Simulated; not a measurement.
# Magnetic state of NdSb from several starts

Wanted: the moments of NdSb and the energy of each order that was tried.

Calculated with an electronic-structure code; PBE with U = 6 eV on Nd f; plane-wave spin-polarised DFT, collinear, default PAW files, self-consistent single point.

Report form: the programs' logs are mostly left out.

In doubt: a part-filled 4f shell, where there is one, can sit in one of many states (steps 2, 3, 4, 5), so energies may not be the lowest and differences between runs may mislead.

## (1) Set-up

It takes space group Fm-3m (No. 225, cubic). The conventional cell has a = 6.338 Å, b = 6.338 Å, c = 6.338 Å, α = 90.00°, β = 90.00°, γ = 90.00°. Nearest to Nd lie 6 Sb at 3.17 Å. Nearest to Sb lie 6 Nd at 3.17 Å. Farther neighbours are not listed.

Structure file:

```cif
data_structure
_symmetry_space_group_name_H-M 'Fm-3m'
_symmetry_Int_Tables_number 225
_cell_length_a 6.3380
_cell_length_b 6.3380
_cell_length_c 6.3380
_cell_angle_alpha 90.000
_cell_angle_beta 90.000
_cell_angle_gamma 90.000
_cell_volume 254.60
loop_
_atom_site_label
_atom_site_type_symbol
_atom_site_symmetry_multiplicity
_atom_site_Wyckoff_symbol
_atom_site_fract_x
_atom_site_fract_y
_atom_site_fract_z
_atom_site_occupancy
Nd1 Nd 4 a 0.00000 0.00000 0.00000 1
Sb1 Sb 4 b 0.50000 0.00000 0.00000 1
```

## (2) Start 1: ferro +

The density is converged from the given moments; the state reached depends on that start.

All moments start parallel, the simplest order.

The input, input.yaml:

```yaml
crystal:
  lattice:
    - [0.0, 3.169, 3.169]
    - [3.169, 0.0, 3.169]
    - [3.169, 3.169, 0.0]
  atoms:
    - { symbol: Nd, position: [0.0, 0.0, 0.0], spin: 3.0 }
    - { symbol: Sb, position: [0.5, 0.5, 0.5] }
magnetization:
  spin_polarized: true
kpoints:
  mp_grid: { grid: [12, 12, 12] }
hamiltonian:
  xc: pbe
  hubbard: { sites: [{ species: Nd, l: f, u_eff: 6.0 }] }
scf:
  occupations: { method: fermi_dirac, width: 0.15 }
checkpoint:
  write: ground.run
  compress: false
  write_wavefunctions: false
  write_every: 100000
```

Command:

```
$ dft run input.yaml --threads 2 --pin off --max-ram 5120MiB --backend cpu --events-out ev --progress --plain --runs-dir out
```

The job ended after 59 s (2 threads of Arm Neoverse N1, shared host; peak memory 0.63 GiB; 1.9 min of CPU time).

Site moment by atom:

| atom | site moment (μB) |
| --- | --- |
| Nd1 | 3.02 |
| Sb2 | -0.05 |

The run ends ferromagnetic, with moments up to 3.02 μB.

## (3) Start 2: antiferro q=(0,0,1/2) +−

Wavevectors q are in fractions of the reciprocal vectors of the first cell as typed.

Opposed moments come next; the k mesh has the same density, so that energies compare.

The shells start from the occupation matrices of the lowest run so far, in the hope that the orders share one orbital state.

This order needs a doubled cell of 4 atoms.

The input, input.yaml:

```yaml
crystal:
  lattice:
    - [0.0, 3.169, 3.169]
    - [3.169, 0.0, 3.169]
    - [6.338, 6.338, 0.0]
  atoms:
    - { symbol: Nd, position: [0.0, 0.0, 0.0], spin: 3.0 }
    - { symbol: Nd, position: [0.0, 0.0, 0.5], spin: -3.0 }
    - { symbol: Sb, position: [0.5, 0.5, 0.25] }
    - { symbol: Sb, position: [0.5, 0.5, 0.75] }
magnetization:
  spin_polarized: true
kpoints:
  mp_grid: { grid: [12, 12, 6] }
hamiltonian:
  xc: pbe
  hubbard:
    occupation_matrices:
      a0_more:
        matrix:
          - [0.2341, 0.0, 0.0, 0.4102, 0.0, 0.0, 0.0]
          - [0.0, 0.9674, 0.0, 0.0, 0.0, 0.1578, 0.0]
          - [0.0, 0.0, 0.1731, 0.0, 0.0, 0.0, -0.3629]
          - [0.4102, 0.0, 0.0, 0.772, 0.0, 0.0, 0.0]
          - [0.0, 0.0, 0.0, 0.0, 0.002, 0.0, 0.0]
          - [0.0, 0.1578, 0.0, 0.0, 0.0, 0.0387, 0.0]
          - [0.0, 0.0, -0.3629, 0.0, 0.0, 0.0, 0.833]
      a0_less:
        matrix:
          - [0.0086, 0.0, 0.0, -0.0005, 0.0, 0.0, 0.0]
          - [0.0, 0.0049, 0.0, 0.0, 0.0, -0.0024, 0.0]
          - [0.0, 0.0, 0.0058, 0.0, 0.0, 0.0, 0.0027]
          - [-0.0005, 0.0, 0.0, 0.0034, 0.0, 0.0, 0.0]
          - [0.0, 0.0, 0.0, 0.0, 0.002, 0.0, 0.0]
          - [0.0, -0.0024, 0.0, 0.0, 0.0, 0.0071, 0.0]
          - [0.0, 0.0, 0.0027, 0.0, 0.0, 0.0, 0.0062]
    sites:
      - { site: 0, l: f, u_eff: 6.0, starting_ns: [{ spin: up, occupation_matrix: a0_more }, { spin: down, occupation_matrix: a0_less }] }
      - { site: 1, l: f, u_eff: 6.0, starting_ns: [{ spin: up, occupation_matrix: a0_less }, { spin: down, occupation_matrix: a0_more }] }
scf:
  occupations: { method: fermi_dirac, width: 0.15 }
  lower_state_search: "off"
checkpoint:
  write: ground.run
  compress: false
  write_wavefunctions: false
  write_every: 100000
```

It took 5.9 min on 2 threads; peak memory 3.5 GiB.

Site moment by atom:

| atom | site moment (μB) |
| --- | --- |
| Nd1 | 3.04 |
| Nd2 | -3.04 |
| Sb3 | 0.00 |
| Sb4 | 0.00 |

The run ends antiferromagnetic, with moments up to 3.04 μB, 2.16 meV an atom below the first run in free energy.

## (4) Start 3: antiferro q=(0,1/2,1/2) +−

To compare like with like, the orbital state of the lowest run so far is carried over.

This order needs a doubled cell of 4 atoms.

This run holds the same structure in another cell (b 4.482 → 8.963 Å, c 8.963 → 7.762 Å, α 60.0 → 30.0°, β 60.0 → 54.7°).

The input, input.yaml:

```yaml
crystal:
  lattice:
    - [0.0, 3.169, 3.169]
    - [6.338, 0.0, 6.338]
    - [6.338, 3.169, 3.169]
  atoms:
    - { symbol: Nd, position: [0.0, 0.0, 0.0], spin: 3.0 }
    - { symbol: Nd, position: [0.0, 0.5, 0.0], spin: -3.0 }
    - { symbol: Sb, position: [0.5, 0.0, 0.5] }
    - { symbol: Sb, position: [0.5, 0.5, 0.5] }
magnetization:
  spin_polarized: true
kpoints:
  mp_grid: { grid: [12, 6, 12] }
hamiltonian:
  xc: pbe
  hubbard:
    occupation_matrices:
      a0_more:
        matrix:
          - [0.2341, -0.0001, -0.0001, 0.4093, -0.0001, -0.0001, 0.0001]
          - [-0.0001, 0.9672, -0.0001, 0.0001, 0.0003, 0.1586, 0.0]
          - [-0.0001, -0.0001, 0.1745, -0.0001, -0.0001, 0.0, -0.3632]
          - [0.4093, 0.0001, -0.0001, 0.773, -0.0003, -0.0001, -0.0001]
          - [-0.0001, 0.0003, -0.0001, -0.0003, 0.002, 0.0, 0.0003]
          - [-0.0001, 0.1586, 0.0, -0.0001, 0.0, 0.0398, -0.0001]
          - [0.0001, 0.0, -0.3632, -0.0001, 0.0003, -0.0001, 0.8325]
      a0_less:
        matrix:
          - [0.0081, 0.0, 0.0, -0.0004, 0.0, 0.0, 0.0]
          - [0.0, 0.0047, 0.0, 0.0001, 0.0, -0.0023, 0.0]
          - [0.0, 0.0, 0.0055, -0.0001, 0.0, 0.0, 0.0025]
          - [-0.0004, 0.0001, -0.0001, 0.0033, 0.0, 0.0, 0.0]
          - [0.0, 0.0, 0.0, 0.0, 0.002, 0.0, 0.0]
          - [0.0, -0.0023, 0.0, 0.0, 0.0, 0.0067, -0.0001]
          - [0.0, 0.0, 0.0025, 0.0, 0.0, -0.0001, 0.0059]
    sites:
      - { site: 0, l: f, u_eff: 6.0, starting_ns: [{ spin: up, occupation_matrix: a0_more }, { spin: down, occupation_matrix: a0_less }] }
      - { site: 1, l: f, u_eff: 6.0, starting_ns: [{ spin: up, occupation_matrix: a0_less }, { spin: down, occupation_matrix: a0_more }] }
scf:
  occupations: { method: fermi_dirac, width: 0.15 }
  lower_state_search: "off"
checkpoint:
  write: ground.run
  compress: false
  write_wavefunctions: false
  write_every: 100000
```

Elapsed: 5.5 min, on 2 threads; peak memory 3.5 GiB.

Site moment by atom:

| atom | site moment (μB) |
| --- | --- |
| Nd1 | 3.03 |
| Nd2 | -3.03 |
| Sb3 | 0.02 |
| Sb4 | -0.02 |

The run ends antiferromagnetic, with moments up to 3.03 μB, 1.21 meV an atom below the first run in free energy.

## (5) Start 4: ferro +

The same order again, its shells started from the orbital state of the lowest run.

Edit input.yaml of step 4 so:

```diff
@@ -3,8 +3,6 @@
     - [0.0, 3.169, 3.169]
-    - [6.338, 0.0, 6.338]
-    - [6.338, 3.169, 3.169]
+    - [3.169, 0.0, 3.169]
+    - [3.169, 3.169, 0.0]
   atoms:
     - { symbol: Nd, position: [0.0, 0.0, 0.0], spin: 3.0 }
-    - { symbol: Nd, position: [0.0, 0.5, 0.0], spin: -3.0 }
-    - { symbol: Sb, position: [0.5, 0.0, 0.5] }
     - { symbol: Sb, position: [0.5, 0.5, 0.5] }
@@ -13,3 +11,3 @@
 kpoints:
-  mp_grid: { grid: [12, 6, 12] }
+  mp_grid: { grid: [12, 12, 12] }
 hamiltonian:
@@ -38,3 +36,2 @@
       - { site: 0, l: f, u_eff: 6.0, starting_ns: [{ spin: up, occupation_matrix: a0_more }, { spin: down, occupation_matrix: a0_less }] }
-      - { site: 1, l: f, u_eff: 6.0, starting_ns: [{ spin: up, occupation_matrix: a0_less }, { spin: down, occupation_matrix: a0_more }] }
 scf:
```

Wall time 4 min (2 threads); peak memory 2.3 GiB.

The run ends ferromagnetic, with moments up to 3.02 μB.

It ends on the same state as the earlier run of this order.

## (6) Ranking

Lowest of the starts tried; no proof of the ground state. Ranking, by row:

| typed order | final state | order kept | energy over the lowest (meV an atom) | energy (meV a magnetic atom) | largest moment (μB) | net moment (μB a cell) | atoms |
| --- | --- | --- | --- | --- | --- | --- | --- |
| antiferro q=(0,0,1/2) +- | antiferromagnetic | yes | 0 | 0 | 3.043 | 0 | 4 |
| antiferro q=(0,1/2,1/2) +- | antiferromagnetic | yes | 0.952 | 1.904 | 3.032 | 0 | 4 |
| ferro + | ferromagnetic | yes | 2.159 | 4.318 | 3.016 | 3.023 | 2 |

## (7) Summary of results

```json
{
  "lowest state found": "antiferromagnetic (typed antiferro q=(0,0,1/2) +−)",
  "largest site moment in that state": "3.04 μB",
  "net moment a cell in that state": "0 μB",
  "next state": "antiferromagnetic, 1.90 meV a magnetic atom higher"
}
```

In words: Of the runs that finished, the antiferromagnetic state from the start «antiferro q=(0,0,1/2) +−» lies lowest, with moments up to 3.04 μB, 1.9 meV a magnetic atom below the next, another antiferromagnetic state. The two lowest states lie so close that the mesh, the functional or spin–orbit coupling could swap them. The moments on Nd change by no more than 1 % between the orders, so they keep their size.

**Limits.** Only free energies at a smearing of 0.15 eV are compared; with states at the Fermi level the differences shift at zero width. Only 3 distinct collinear end states were compared; further patterns, canted and longer-period orders are not in the ranking. The cell is a database entry; whether it is the phase that this substance takes at low temperature was not checked, so the results belong to this structure alone. The program's own search for lower states was off in the run that this rests on. Open f shells have many stationary orbital fillings and no spin–orbit coupling acts here, so the state need not be the lowest and spin-only moments miss the orbital part.

[Logs and program files are shortened in this print: banners, set-up blocks, solver, clock and traceback lines can be left out without a mark of their own.]

[Logs are printed without paths, hosts, clocks, repeated set-up lines and the standing remarks that a program may print on its own settings, such as how far it seeks lower states.]

[Hosts, paths, dates, database ids (printed as entryN), source tags and the programs' standing remarks are cut or masked in the printed files.]

[Where a cell is said to come from a database of computed structures, the database is the Materials Project.]
